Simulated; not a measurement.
## Magnetic state of EuFe2P2 from several starts

Wanted: the moments of EuFe2P2 and the energy of each order that was tried.

Main program and level: unnamed code; PBEsol with U = 6 eV on Eu f; plane-wave spin-polarised DFT, collinear, default PAW files, self-consistent single point.

Report form: the programs' logs are mostly left out.

### Step 1. The starting structure

The structure is tetragonal, space group I4/mmm (No. 139). The conventional cell has a = 3.776 Å, b = 3.776 Å, c = 10.802 Å, α = 90.00°, β = 90.00°, γ = 90.00°. Eu has 10 P at 3.13 to 3.77 Å and 8 Fe at 3.30 Å and 4 Eu at 3.78 Å nearest. Nearest to Fe lie 4 P at 2.17 Å and 4 Fe at 2.67 Å and 4 Eu at 3.30 Å. Nearest to P lie 4 Fe at 2.17 Å and 5 Eu at 3.13 to 3.77 Å and 9 P at 3.26 to 3.78 Å. Farther neighbours are not listed.

### Step 2. Run 1 (ferro +++)

The first start has every moment pointing the same way.

Contents of input.yaml:

```yaml
crystal:
  lattice:
    - [-1.8879861626, 1.8879861626, 5.4011464988]
    - [1.8879861626, -1.8879861626, 5.4011464988]
    - [1.8879861626, 1.8879861626, -5.4011464988]
  atoms:
    - { symbol: Eu, position: [0.0, 0.0, 0.0], spin: 7.0 }
    - { symbol: Fe, position: [0.75, 0.25, 0.5], spin: 2.8 }
    - { symbol: Fe, position: [0.25, 0.75, 0.5], spin: 2.8 }
    - { symbol: P, position: [0.65069117, 0.65069117, 0.0] }
    - { symbol: P, position: [0.34930883, 0.34930883, 0.0] }
magnetization:
  spin_polarized: true
kpoints:
  mp_grid: { grid: [14, 14, 14] }
hamiltonian:
  xc: pbesol
  hubbard: { sites: [{ species: Eu, l: f, u_eff: 6.0 }] }
scf:
  occupations: { method: fermi_dirac, width: 0.15 }
  lower_state_search: "off"
checkpoint:
  write: ground.run
  compress: false
  write_wavefunctions: false
  write_every: 100000
```

The run is started by

```console
dft run input.yaml --threads 4 --pin off --max-ram 8192MiB --backend cpu --events-out ev --progress --plain --runs-dir out
```

It took 71 s on 4 threads of Arm Neoverse V1, shared host; peak memory 1.5 GiB.

Site moment by atom:

| atom | site moment (μB) |
| --- | --- |
| Eu1 | 6.87 |
| Fe2 | -0.04 |
| Fe3 | -0.04 |
| P4 | -0.02 |
| P5 | -0.02 |

The run ends ferromagnetic, with moments up to 6.87 μB; some typed moments fell under 0.15 μB.

### Step 3. Run 2 (antiferro q=(1/2,1/2,1/2) +−+−−+)

Wavevectors q are in fractions of the reciprocal vectors of the first cell as typed.

Opposed moments come next; the k mesh has the same density, so that energies compare.

This order needs a doubled cell of 10 atoms.

input.yaml, the sections that differ from step 2:

```yaml
crystal:
  lattice:
    - [-3.7759723252, 3.7759723252, 10.8022929976]
    - [0.0, 0.0, 10.8022929976]
    - [0.0, 3.7759723252, 0.0]
  atoms:
    - { symbol: Eu, position: [0.0, 0.0, 0.0], spin: 7.0 }
    - { symbol: Eu, position: [0.5, 0.0, 0.0], spin: -7.0 }
    - { symbol: Fe, position: [0.0, 0.25, 0.5], spin: 2.8 }
    - { symbol: Fe, position: [0.5, 0.25, 0.5], spin: -2.8 }
    - { symbol: Fe, position: [0.5, 0.75, 0.5], spin: -2.8 }
    - { symbol: Fe, position: [0.0, 0.75, 0.5], spin: 2.8 }
    - { symbol: P, position: [0.0, 0.65069117, 0.0] }
    - { symbol: P, position: [0.5, 0.65069117, 0.0] }
    - { symbol: P, position: [0.0, 0.34930883, 0.0] }
    - { symbol: P, position: [0.5, 0.34930883, 0.0] }
kpoints:
  mp_grid: { grid: [7, 14, 14] }
output:
  write_density: true
  write_potential: true
  elf: true
  volumetric_format: npy
# magnetization, hamiltonian, scf, checkpoint: as in step 2
```

Wall time 6.4 min (4 threads); peak memory 5.1 GiB.

The run was cut off at the time limit after its SCF loop had closed; no result of it is taken.

The program's message: “Error: SIGTERM received: cancelled by the caller after 2 completed SCF iterations”

### Step 4. Start 3: antiferro q=(0,1/2,0) +−+−−+

The density is converged from the given moments; the state reached depends on that start.

The cell is doubled to 10 atoms to hold this order.

input.yaml, the sections that differ from step 3:

```yaml
crystal:
  lattice:
    - [-1.8879861626, 1.8879861626, 5.4011464988]
    - [3.7759723252, -3.7759723252, 10.8022929976]
    - [1.8879861626, 1.8879861626, -5.4011464988]
  atoms:
    - { symbol: Eu, position: [0.0, 0.0, 0.0], spin: 7.0 }
    - { symbol: Eu, position: [0.0, 0.5, 0.0], spin: -7.0 }
    - { symbol: Fe, position: [0.75, 0.125, 0.5], spin: 2.8 }
    - { symbol: Fe, position: [0.75, 0.625, 0.5], spin: -2.8 }
    - { symbol: Fe, position: [0.25, 0.375, 0.5], spin: -2.8 }
    - { symbol: Fe, position: [0.25, 0.875, 0.5], spin: 2.8 }
    - { symbol: P, position: [0.65069117, 0.325345585, 0.0] }
    - { symbol: P, position: [0.65069117, 0.825345585, 0.0] }
    - { symbol: P, position: [0.34930883, 0.174654415, 0.0] }
    - { symbol: P, position: [0.34930883, 0.674654415, 0.0] }
kpoints:
  mp_grid: { grid: [14, 7, 14] }
# magnetization, hamiltonian, scf, checkpoint: as in step 3
# output: removed
```

The job ended after 5.2 min (4 threads; peak memory 6.4 GiB).

Site moment by atom:

| atom | site moment (μB) |
| --- | --- |
| Eu1 | 6.86 |
| Eu2 | -6.86 |
| Fe3 | -0.02 |
| Fe4 | 0.02 |
| Fe5 | 0.02 |
| Fe6 | -0.02 |
| P7 | 0.00 |
| P8 | 0.00 |
| P9 | 0.00 |
| P10 | 0.00 |

The run ends antiferromagnetic, with moments up to 6.86 μB; some typed moments fell under 0.15 μB, 2.10 meV an atom above the first run in free energy.

### Step 5. Start 4: antiferro q=(0,1/2,0) +−−++−

A self-consistent run from these starting moments shows which magnetic state they lead to.

The cell is doubled to 10 atoms to hold this order.

input.yaml, the sections that differ from step 4:

```yaml
crystal:
  lattice:
    - [-1.8879861626, 1.8879861626, 5.4011464988]
    - [3.7759723252, -3.7759723252, 10.8022929976]
    - [1.8879861626, 1.8879861626, -5.4011464988]
  atoms:
    - { symbol: Eu, position: [0.0, 0.0, 0.0], spin: 7.0 }
    - { symbol: Eu, position: [0.0, 0.5, 0.0], spin: -7.0 }
    - { symbol: Fe, position: [0.75, 0.125, 0.5], spin: -2.8 }
    - { symbol: Fe, position: [0.75, 0.625, 0.5], spin: 2.8 }
    - { symbol: Fe, position: [0.25, 0.375, 0.5], spin: 2.8 }
    - { symbol: Fe, position: [0.25, 0.875, 0.5], spin: -2.8 }
    - { symbol: P, position: [0.65069117, 0.325345585, 0.0] }
    - { symbol: P, position: [0.65069117, 0.825345585, 0.0] }
    - { symbol: P, position: [0.34930883, 0.174654415, 0.0] }
    - { symbol: P, position: [0.34930883, 0.674654415, 0.0] }
# magnetization, kpoints, hamiltonian, scf, checkpoint: as in step 4
```

Run time: 5.2 min. Hardware: 4 threads; peak memory 6.4 GiB; 21 min of CPU time.

The run ends antiferromagnetic, with moments up to 6.86 μB; some typed moments fell under 0.15 μB, 2.10 meV an atom above the first run in free energy.

### Step 6. Run 5 (antiferro q=(0,0,1/2) +−+−−+)

The cell is doubled to 10 atoms to hold this order.

This run holds the same structure in another cell (b 12.050 → 6.025 Å, c 6.025 → 12.050 Å).

input.yaml, the sections that differ from step 5:

```yaml
crystal:
  lattice:
    - [-1.8879861626, 1.8879861626, 5.4011464988]
    - [1.8879861626, -1.8879861626, 5.4011464988]
    - [3.7759723252, 3.7759723252, -10.8022929976]
  atoms:
    - { symbol: Eu, position: [0.0, 0.0, 0.0], spin: 7.0 }
    - { symbol: Eu, position: [0.0, 0.0, 0.5], spin: -7.0 }
    - { symbol: Fe, position: [0.75, 0.25, 0.25], spin: 2.8 }
    - { symbol: Fe, position: [0.75, 0.25, 0.75], spin: -2.8 }
    - { symbol: Fe, position: [0.25, 0.75, 0.25], spin: -2.8 }
    - { symbol: Fe, position: [0.25, 0.75, 0.75], spin: 2.8 }
    - { symbol: P, position: [0.65069117, 0.65069117, 0.0] }
    - { symbol: P, position: [0.65069117, 0.65069117, 0.5] }
    - { symbol: P, position: [0.34930883, 0.34930883, 0.0] }
    - { symbol: P, position: [0.34930883, 0.34930883, 0.5] }
kpoints:
  mp_grid: { grid: [14, 14, 7] }
# magnetization, hamiltonian, scf, checkpoint: as in step 5
```

Run time: 5.7 min. Hardware: 4 threads; peak memory 6.4 GiB; 23 min of CPU time.

The run ends antiferromagnetic, with moments up to 6.85 μB; some typed moments fell under 0.15 μB, 2.44 meV an atom above the first run in free energy.

### Step 7. The states side by side

Lowest of the starts tried; no proof of the ground state; magnetic atoms are those with over 0.25 μB in the lowest state with moments; «order kept» is no where a typed moment turned over or fell under 0.15 μB. Ranking, by row:

| typed order | final state | order kept | energy over the lowest (meV an atom) | energy (meV a magnetic atom) | largest moment (μB) | net moment (μB a cell) | atoms |
| --- | --- | --- | --- | --- | --- | --- | --- |
| ferro +++ | ferromagnetic | no | 0 | 0 | 6.875 | 6.975 | 5 |
| antiferro q=(0,1/2,0) +-+--+ | antiferromagnetic | no | 2.1 | 10.5 | 6.86 | 0 | 10 |
| antiferro q=(0,1/2,0) +--++- | antiferromagnetic | no | 2.1 | 10.5 | 6.86 | 0 | 10 |
| antiferro q=(0,0,1/2) +-+--+ | antiferromagnetic | no | 2.444 | 12.22 | 6.854 | 0 | 10 |

### Step 8. Results

```
lowest state found                : ferromagnetic (typed ferro +++)
largest site moment in that state : 6.87 μB
net moment a cell in that state   : 6.97 μB
next state                        : antiferromagnetic, 10.5 meV a magnetic atom higher
```

Of the runs that finished, the ferromagnetic state from the start «ferro +++» lies lowest, with moments up to 6.87 μB, 10 meV a magnetic atom below the next, an antiferromagnetic state. Not in the ranking, since the run did not finish: «antiferro q=(1/2,1/2,1/2) +−+−−+».

Caveats: Only free energies at a smearing of 0.15 eV are compared; with states at the Fermi level the differences shift at zero width. Only 3 distinct end states were reached, which is no proof of the ground state: further patterns and wavevectors are not in the ranking. The cell is a computed entry of a database, at its computed volume; whether it is the phase that this substance takes at low temperature was not checked, so the results belong to this structure alone. The program's own search for lower states was off in the run that this rests on. The 4f shell is half filled, so it carries no orbital moment to first order.

[Logs and program files are shortened in this print: banners, set-up blocks, solver, clock and traceback lines can be left out without a mark of their own.]

[Logs are printed without paths, hosts, clocks, repeated set-up lines and the standing remarks that a program may print on its own settings, such as how far it seeks lower states.]

[Hosts, paths, dates, database ids (printed as entryN), source tags and the programs' standing remarks are cut or masked in the printed files.]

[Where a cell is said to come from a database of computed structures, the database is the Materials Project.]
